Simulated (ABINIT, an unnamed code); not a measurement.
# Ca3BiN (Pm-3m): Bethe-Salpeter spectra with ABINIT, part 3 of 3

Wanted: excitons and ε₂ of Ca3BiN (Pm-3m), with cost.

ABINIT 10.8.3 and the unnamed code; LDA and many-body steps on it, plane waves. Known limits of the many-body steps: not at the basis limit; exchange with frozen shells missing; screening runs away on this mesh; no spin-orbit coupling; coarse k mesh; bindings not settled in the k mesh.

So far. Step 12 (Empty states on the mesh, 4×4×4 mesh, 42 bands): On this mesh the gap is 0.687 eV.

### Step 14. Window without empty bands

Level of this step: Bethe-Salpeter equation on LDA with a scissors shift, plane waves, norm-conserving pseudopotentials (ABINIT).

run.abi reads:

```
acell 3*1.0 Angstrom
rprim 
  4.888400000000 0.000000000000 0.000000000000
  0.000000000000 4.888400000000 0.000000000000
  0.000000000000 0.000000000000 4.888400000000
ntypat 3
znucl 20 83 7
natom 5
typat 1 1 1 2 3
xred 
  0.000000000000 0.500000000000 0.500000000000
  0.500000000000 0.000000000000 0.500000000000
  0.500000000000 0.500000000000 0.000000000000
  0.000000000000 0.000000000000 0.000000000000
  0.500000000000 0.500000000000 0.500000000000
pp_dirpath "pseudos"
pseudos "Ca.upf, Bi.upf, N.upf"
ecut 36
ngkpt 2 2 2
nshiftk 1
shiftk 0 0 0
kptopt 1
chksymbreak 0
istwfk *1
occopt 1
irdwfk 1
optdriver 99
bs_calctype 1
mbpt_sciss 0.798 eV
bs_loband 20
nband 25
bs_exchange_term 1
bs_coulomb_term 11
bs_coupling 0
bs_algorithm 1
bs_freq_mesh 0 4 0.05 eV
zcut 0.15 eV
ecuteps 3.6
ecutwfn 18
inclvkb 2
irdscr 1
indata_prefix "in"
outdata_prefix "out"
tmpdata_prefix "tmp"
```

Command:

```console
$ OMP_NUM_THREADS=1 mpirun -n 4 abinit run.abi > log
```

Numbers of over 12 decimals in the logs are rounded to 6 here.

The program printed:

```text
.Version 10.8.3 of ABINIT. v10.8.2 released Aug 2026.

 Symmetries : space group Pm -3 m (#221); Bravais cP (primitive cubic)
================================================================================
 Values of the parameters that define the memory need of the present run
     intxc =       0    ionmov =       0      iscf =       7    lmnmax =       6
     lnmax =       6     mgfft =      36  mpssoang =       3    mqgrid =    3001
     natom =       5  nloc_mem =       1    nspden =       1   nspinor =       1
    nsppol =       1      nsym =      48    n1xccc =    2501    ntypat =       3
    occopt =       1   xclevel =       1
-    mband =          25        mffmem =           1         mkmem =           1
       mpw =        2897          nfft =       46656          nkpt =           4
================================================================================
  Rough estimation (10% accuracy) of disk space for files :
================================================================================

--------------------------------------------------------------------------------
------------- Echo of variables that govern the present computation ------------
--------------------------------------------------------------------------------
 -outvars: echo values of preprocessed input variables --------
            acell      1.8897261259E+00  1.8897261259E+00  1.8897261259E+00 Bohr

     bs_algorithm           1
     bs_freq_mesh      0.00000000E+00  1.46997289E-01  1.83746611E-03 Hartree
        bs_loband          20
      chksymbreak           0
             ecut      1.80000000E+01 Hartree
          ecuteps      3.60000000E+00 Hartree
          ecutwfn      1.80000000E+01 Hartree
-          fftalg         312
           irdscr           1
[...]
- Bi Generated using ONCVPSP code by D. R. Hamann
- 83.00000  15.00000  180309                  znucl, zion, pspdat
12 -1012 2 -1 1454                            pspcod,pspxc,lmax,lloc,mmax
     nproj     2     2     2
  pspatm : epsatm=   42.70767148
         --- l  ekb(1:nproj) -->
[...]
pspatm: atomic psp has been read  and splines computed

- N Generated using ONCVPSP code by D. R. Hamann
-  7.00000   5.00000  180309                  znucl, zion, pspdat
12 -1012 1 -1 1058                            pspcod,pspxc,lmax,lloc,mmax
     nproj     2     2     0
  pspatm : epsatm=    5.30777321
         --- l  ekb(1:nproj) -->
             0    7.408032    0.617798
             1   -4.361519   -1.032581
 pspatm: atomic psp has been read  and splines computed

   4.27790900E+03                                ecore*ucvol(ha*bohr**3)
--------------------------------------------------------------------------------

 ==== K-mesh for the wavefunctions ====
 Number of points in the irreducible wedge :     4
 Reduced coordinates and weights :

     1)     0.00000000E+00  0.00000000E+00  0.00000000E+00       0.12500
     2)     5.00000000E-01  0.00000000E+00  0.00000000E+00       0.37500
     3)     5.00000000E-01  5.00000000E-01  0.00000000E+00       0.37500
[...]
Together with 48 symmetry operations and time-reversal symmetry
 yields     8 points in the full Brillouin Zone.

 ==== Q-mesh for the screening function ====
 Number of points in the irreducible wedge :     4
 Reduced coordinates and weights :

[...]
3)     5.00000000E-01  5.00000000E-01  0.00000000E+00       0.37500
     4)     5.00000000E-01  5.00000000E-01  5.00000000E-01       0.12500

 Together with 48 symmetry operations and time-reversal symmetry
 yields     8 points in the full Brillouin Zone.

--- !ERROR
message: |
    BSp%nbnds cannot be smaller than homo
    while BSp%nbnds = 25 and Dtset%nelect =    50.00

--- !ERROR
message: |
    BSp%nbnds cannot be smaller than homo
    while BSp%nbnds = 25 and Dtset%nelect =    50.00

--- from the log ---
BSp%nbnds cannot be smaller than homo
    while BSp%nbnds = 25 and Dtset%nelect =    50.00
```

Hardware: 4 MPI ranks of Arm Neoverse V1, shared host.

The run stopped with an error.

The program's words: BSp%nbnds cannot be smaller than homo while BSp%nbnds = 25 and Dtset%nelect =    50.00

The fault put into this input: window without empty bands.

### Step 15. The runs together

| run | mesh | transitions | broadening (eV) | direct gap (eV) | lowest state (eV) | binding (eV) | mesh cell's term (eV) | tallest peak (eV) | height |
| --- | --- | --- | --- | --- | --- | --- | --- | --- | --- |
| excitons | 2×2×2 | 528 | 0.15 | 1.135 | 1.154 | -0.019 | 0.014 | 1.15 | 352 |
| triplet (no exchange term) | 2×2×2 | 336 | 0.15 | 1.135 | 1.110 | 0.025 | 0.014 | - | - |
| beyond Tamm-Dancoff | 2×2×2 | 336 | 0.15 | 1.135 | 1.150 | -0.015 | 0.014 | 1.15 | 340 |
| model screening | 2×2×2 | 528 | 0.15 | 1.135 | - | - | 0.317 | 0.90 | 345 |
| denser, shifted k mesh (4×4×4) | 4×4×4 | 4992 | 0.15 | 1.485 | - | - | 0.159 | 4.35 | 12.3 |
| denser, shifted k mesh (4×4×4) | 4×4×4 | 4992 | 0.15 | 1.485 | - | - | 0.159 | 4.35 | 12.3 |

### Step 16. Outcome

```yaml
excitons: lowest state 1.154 eV (not settled in the k mesh)
triplet_no_exchange_term: lowest state 1.110 eV (not settled in the k mesh)
beyond_tamm_dancoff: lowest state 1.150 eV (not settled in the k mesh)
model_screening: tallest peak 0.9 eV
denser_shifted_k_mesh_4x4x4: tallest peak 4.3 eV
denser_shifted_k_mesh_4x4x4: tallest peak 4.3 eV
```

On the 2×2×2 mesh the lowest exciton lies at 1.154 eV, -0.019 eV below the direct gap; one cell of the mesh carries a screened Coulomb term of 0.01 eV, so this binding is not shown settled. That state is dark or weak; the first strong one lies at 1.161 eV. Bindings below are those of the lowest state. Triplet (no exchange term), against «excitons (2×2×2)»: the lowest state moves by −0.044 eV (keys changed: nband, bs_exchange_term and bs_freq_mesh). Triplets are dark. Beyond Tamm-Dancoff, against «excitons (2×2×2)»: the lowest state stays within 0.01 eV (keys changed: nband, bs_coupling and bs_freq_mesh). Model screening, against «excitons (2×2×2)»: the tallest peak goes from 1.15 eV to 0.90 eV (keys changed: bs_coulomb_term, bs_algorithm, irdscr, mdf_epsinf, irdden, bs_haydock_niter and bs_haydock_tol). Denser, shifted k mesh (4×4×4), against «model screening (2×2×2)»: the tallest peak goes from 0.90 eV to 4.35 eV (keys changed: ngkpt, shiftk, kptopt, nband, ecuteps and the band window). Denser, shifted k mesh (4×4×4), against «denser, shifted k mesh (4×4×4)»: the tallest peak stays. For «beyond Tamm-Dancoff» the program prints the energy to 0.01 eV alone, so further digits and smaller shifts mean nothing. Lines within a few meV of each other can be one level split by numerical noise, or distinct levels. Screening is static and electronic alone, and only transitions inside the band window count. The 2×2×2 mesh is coarse for this cell, which bears on the long-range parts of exchange and screening. Where an edge is built on 6p states of lead, bismuth or thallium, scalar-relativistic gaps usually stand too wide, by a few tenths to over one eV. The norm-conserving file of at least one element keeps a d shell over frozen s and p shells of the same row. Exchange with those shells is missing from the self-energy, an error of 0.3 to 0.9 eV in cases checked, whose sign depends on which edge lies on those atoms. The many-body steps are scalar-relativistic: spin-orbit coupling is not in them.

[Paths, hosts, dates, memory and timing lines, banners, echoed tables and standing remarks are left out of the program output.]

[Logs are printed without paths, hosts, clocks, repeated set-up lines and the standing remarks that a program may print on its own settings, such as how far it seeks lower states.]

[Runs of the session that timed out or met a known fault of the program may be left out.]

[Hosts, paths, dates, database ids (printed as entryN), source tags and the programs' standing remarks are cut or masked in the printed files.]

[G0W0 gaps are taken among the corrected bands and points alone; a level outside them can change the order at an edge.]

[Where the unnamed code stands beside ABINIT at settings called matched, ABINIT's density can come from a denser mesh and the files from another edition; pairs whose starting gaps differed by over 0.03 eV were left out, so agreement reads better than it is.]
